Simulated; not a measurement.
# Mn2As: parallel and opposed starts, part 2 of 2

Aim: find out whether Mn2As carries moments, and which collinear order costs least.

Plane-wave spin-polarised DFT; first run at PBEsol; each input names its own settings.

So far, largest site moment (μB): step 2 (start 1: ferro ++++) 3.24; step 3 (run 2 (antiferro +−+−)) 3.32; step 4 (order 3, typed as antiferro q=(1/2,1/2,1/2) +−+−+−+−) 3.36.

## Step 5: Order 4, typed as antiferro q=(0,1/2,0) +−+−+−+−

Level of this step: PBEsol; plane-wave spin-polarised DFT, collinear, default PAW files, self-consistent single point.

A self-consistent run from these starting moments shows which magnetic state they lead to.

This order needs a doubled cell of 12 atoms.

This run holds the same structure in another cell (a 7.538 → 3.769 Å, b 5.330 → 7.538 Å, c 7.322 → 6.278 Å, α 68.7 → 90.0°, β 59.0 → 90.0°, γ 45.0 → 90.0°).

File input.yaml:

```yaml
crystal:
  lattice:
    - [3.769, 0.0, 0.0]
    - [0.0, 7.538, 0.0]
    - [0.0, 0.0, 6.278]
  atoms:
    - { symbol: Mn, position: [0.0, 0.0, 0.0], spin: 3.5 }
    - { symbol: Mn, position: [0.0, 0.5, 0.0], spin: -3.5 }
    - { symbol: Mn, position: [0.5, 0.25, 0.0], spin: 3.5 }
    - { symbol: Mn, position: [0.5, 0.75, 0.0], spin: -3.5 }
    - { symbol: Mn, position: [0.5, 0.0, 0.67], spin: 3.5 }
    - { symbol: Mn, position: [0.5, 0.5, 0.67], spin: -3.5 }
    - { symbol: Mn, position: [0.0, 0.25, 0.33], spin: 3.5 }
    - { symbol: Mn, position: [0.0, 0.75, 0.33], spin: -3.5 }
    - { symbol: As, position: [0.5, 0.0, 0.265] }
    - { symbol: As, position: [0.5, 0.5, 0.265] }
    - { symbol: As, position: [0.0, 0.25, 0.735] }
    - { symbol: As, position: [0.0, 0.75, 0.735] }
magnetization:
  spin_polarized: true
kpoints:
  mp_grid: { grid: [10, 5, 6] }
hamiltonian:
  xc: pbesol
scf:
  occupations: { method: fermi_dirac, width: 0.1 }
  lower_state_search: "off"
checkpoint:
  write: ground.run
  compress: false
  write_wavefunctions: false
  write_every: 100000
```

Launch:

```console
dft run input.yaml --threads 8 --pin off --max-ram 15360MiB --backend cpu --events-out ev --progress --plain --runs-dir out
```

Numbers of over 12 decimals in the logs are rounded to 6 here.

The program printed:

```text
[...]
Crystal: 12 atoms, lattice volume = 178.363 Å³
Basis set: ecut = 420 eV, 3497 PW (Γ)
Bands: 125, of which v1, the nominal top of the filled ones, is band 90 counted from 1 (89 counted from 0)
Symmetry: 4 space group operations
[...]
k-points: 96 of 300
[...]
Starting moments: Σ|m| = 28 μB on 8 of 12 sites
[...]
Free energy (F): -50202.660827 eV
[...]
Internal energy: -50202.310706 eV  (E = F + TS)
E sigma→0 (E₀):  -50202.485767 eV
Entropy (-TS):   -0.350122 eV (-29.177 meV/atom)
Fermi energy:    15.222347 eV
[...]
[key lines of the parts left out:]
SCF converged after 16 iterations
Magnetization: 0.0000 μB (90.0000 up, 90.0000 down)
```

The job ended after 22 s (8 threads of Arm Neoverse V2, shared host; peak memory 2.8 GiB).

The run ends antiferromagnetic, with moments up to 3.31 μB, 9.50 meV an atom above the first run in free energy.

## Step 6: Order 5, typed as antiferro q=(0,1/2,1/2) +−+−−++−

The cell is doubled to 12 atoms to hold this order.

This run holds the same structure in another cell (c 6.278 → 7.322 Å, α 90.0 → 59.0°).

input.yaml, the sections that differ from step 5:

```yaml
crystal:
  lattice:
    - [3.769, 0.0, 0.0]
    - [0.0, 7.538, 0.0]
    - [0.0, 3.769, 6.278]
  atoms:
    - { symbol: Mn, position: [0.0, 0.0, 0.0], spin: 3.5 }
    - { symbol: Mn, position: [0.0, 0.5, 0.0], spin: -3.5 }
    - { symbol: Mn, position: [0.5, 0.25, 0.0], spin: 3.5 }
    - { symbol: Mn, position: [0.5, 0.75, 0.0], spin: -3.5 }
    - { symbol: Mn, position: [0.5, 0.665, 0.67], spin: -3.5 }
    - { symbol: Mn, position: [0.5, 0.165, 0.67], spin: 3.5 }
    - { symbol: Mn, position: [0.0, 0.085, 0.33], spin: 3.5 }
    - { symbol: Mn, position: [0.0, 0.585, 0.33], spin: -3.5 }
    - { symbol: As, position: [0.5, 0.8675, 0.265] }
    - { symbol: As, position: [0.5, 0.3675, 0.265] }
    - { symbol: As, position: [0.0, 0.8825, 0.735] }
    - { symbol: As, position: [0.0, 0.3825, 0.735] }
kpoints:
  mp_grid: { grid: [9, 5, 6] }
# magnetization, hamiltonian, scf, checkpoint: as in step 5
```

The program printed:

```text
[...]
Crystal: 12 atoms, lattice volume = 178.363 Å³
Basis set: ecut = 420 eV, 3489 PW (Γ)
Bands: 125, of which v1, the nominal top of the filled ones, is band 90 counted from 1 (89 counted from 0)
Symmetry: 4 space group operations
[...]
k-points: 80 of 270
[...]
Starting moments: Σ|m| = 28 μB on 8 of 12 sites
[...]
Free energy (F): -50202.664745 eV
[...]
Internal energy: -50202.286063 eV  (E = F + TS)
E sigma→0 (E₀):  -50202.475404 eV
Entropy (-TS):   -0.378682 eV (-31.557 meV/atom)
Fermi energy:    15.180903 eV
[...]
[key lines of the parts left out:]
SCF converged after 18 iterations
Magnetization: 0.0000 μB (90.0000 up, 90.0000 down)
```

It took 21 s on 8 threads; peak memory 2.5 GiB; 2.6 min of CPU time.

The run ends antiferromagnetic, with moments up to 3.36 μB, 9.18 meV an atom above the first run in free energy.

## Step 7: Run 6 (antiferro q=(0,0,1/2) +−+−+−−+)

This order needs a doubled cell of 12 atoms.

This run holds the same structure in another cell (b 7.538 → 3.769 Å, c 7.322 → 12.556 Å, α 59.0 → 90.0°).

input.yaml, the sections that differ from step 6:

```yaml
crystal:
  lattice:
    - [3.769, 0.0, 0.0]
    - [0.0, 3.769, 0.0]
    - [0.0, 0.0, 12.556]
  atoms:
    - { symbol: Mn, position: [0.0, 0.0, 0.0], spin: 3.5 }
    - { symbol: Mn, position: [0.0, 0.0, 0.5], spin: -3.5 }
    - { symbol: Mn, position: [0.5, 0.5, 0.0], spin: 3.5 }
    - { symbol: Mn, position: [0.5, 0.5, 0.5], spin: -3.5 }
    - { symbol: Mn, position: [0.5, 0.0, 0.335], spin: 3.5 }
    - { symbol: Mn, position: [0.5, 0.0, 0.835], spin: -3.5 }
    - { symbol: Mn, position: [0.0, 0.5, 0.165], spin: -3.5 }
    - { symbol: Mn, position: [0.0, 0.5, 0.665], spin: 3.5 }
    - { symbol: As, position: [0.5, 0.0, 0.1325] }
    - { symbol: As, position: [0.5, 0.0, 0.6325] }
    - { symbol: As, position: [0.0, 0.5, 0.3675] }
    - { symbol: As, position: [0.0, 0.5, 0.8675] }
kpoints:
  mp_grid: { grid: [10, 10, 3] }
# magnetization, hamiltonian, scf, checkpoint: as in step 6
```

The program printed:

```text
[...]
Crystal: 12 atoms, lattice volume = 178.363 Å³
Basis set: ecut = 420 eV, 3449 PW (Γ)
Bands: 125, of which v1, the nominal top of the filled ones, is band 90 counted from 1 (89 counted from 0)
Symmetry: 16 space group operations
[...]
k-points: 42 of 300
[...]
Starting moments: Σ|m| = 28 μB on 8 of 12 sites
[...]
Free energy (F): -50203.615476 eV
[...]
Internal energy: -50203.345021 eV  (E = F + TS)
E sigma→0 (E₀):  -50203.480248 eV
Entropy (-TS):   -0.270455 eV (-22.538 meV/atom)
Fermi energy:    15.184638 eV
[...]
[key lines of the parts left out:]
SCF converged after 17 iterations
Magnetization: 0.0000 μB (90.0000 up, 90.0000 down)
```

The job ended after 11 s (8 threads; peak memory 1.9 GiB; 83 s of CPU time).

The run ends antiferromagnetic, with moments up to 3.39 μB, 70.1 meV an atom below the first run in free energy.

## Step 8: Energies of the orders

Lowest of the starts tried; no proof of the ground state. Ranking, by row:

| typed order | final state | order kept | energy over the lowest (meV an atom) | energy (meV a magnetic atom) | largest moment (μB) | net moment (μB a cell) | atoms |
| --- | --- | --- | --- | --- | --- | --- | --- |
| antiferro q=(0,0,1/2) +-+-+--+ | antiferromagnetic | yes | 0 | 0 | 3.395 | 0 | 12 |
| antiferro +-+- | antiferromagnetic | yes | 56.84 | 85.26 | 3.321 | 0 | 6 |
| ferro ++++ | ferromagnetic | yes | 70.05 | 105.1 | 3.242 | 10.61 | 6 |
| antiferro q=(1/2,1/2,1/2) +-+-+-+- | antiferromagnetic | yes | 74.65 | 112 | 3.358 | 0 | 12 |
| antiferro q=(0,1/2,1/2) +-+--++- | antiferromagnetic | yes | 79.23 | 118.8 | 3.36 | 0 | 12 |
| antiferro q=(0,1/2,0) +-+-+-+- | antiferromagnetic | yes | 79.55 | 119.3 | 3.312 | 0 | 12 |

## Step 9: Summary of results

* lowest state found: antiferromagnetic (typed antiferro q=(0,0,1/2) +−+−+−−+)
* largest site moment in that state: 3.39 μB
* net moment a cell in that state: 0 μB
* next state: antiferromagnetic, 85.3 meV a magnetic atom higher

In words: Of the runs that finished, the antiferromagnetic state from the start «antiferro q=(0,0,1/2) +−+−+−−+» lies lowest, with moments up to 3.39 μB, 85 meV a magnetic atom below the next, another antiferromagnetic state. The moment on Mn1 and its copies runs from 1.95 to 2.36 μB over the orders, so it hangs on the order, and a model of rigid spins is rough.

Caveats: The k meshes of the cells are not all equivalent, which blurs small differences. Only free energies at a smearing of 0.1 eV are compared; with states at the Fermi level the differences shift at zero width. Only 6 distinct end states were reached, which is no proof of the ground state: further patterns and wavevectors are not in the ranking. The cell is a database entry; whether it is the phase that this substance takes at low temperature was not checked, so the results belong to this structure alone. The program's own search for lower states was off in the run that this rests on.

[Logs and program files are shortened in this print: banners, set-up blocks, solver, clock and traceback lines can be left out without a mark of their own.]

[Logs are printed without paths, hosts, clocks, repeated set-up lines and the standing remarks that a program may print on its own settings, such as how far it seeks lower states.]

[Hosts, paths, dates, database ids (printed as entryN), source tags and the programs' standing remarks are cut or masked in the printed files.]

[Where a cell is said to come from a database of computed structures, the database is the Materials Project.]
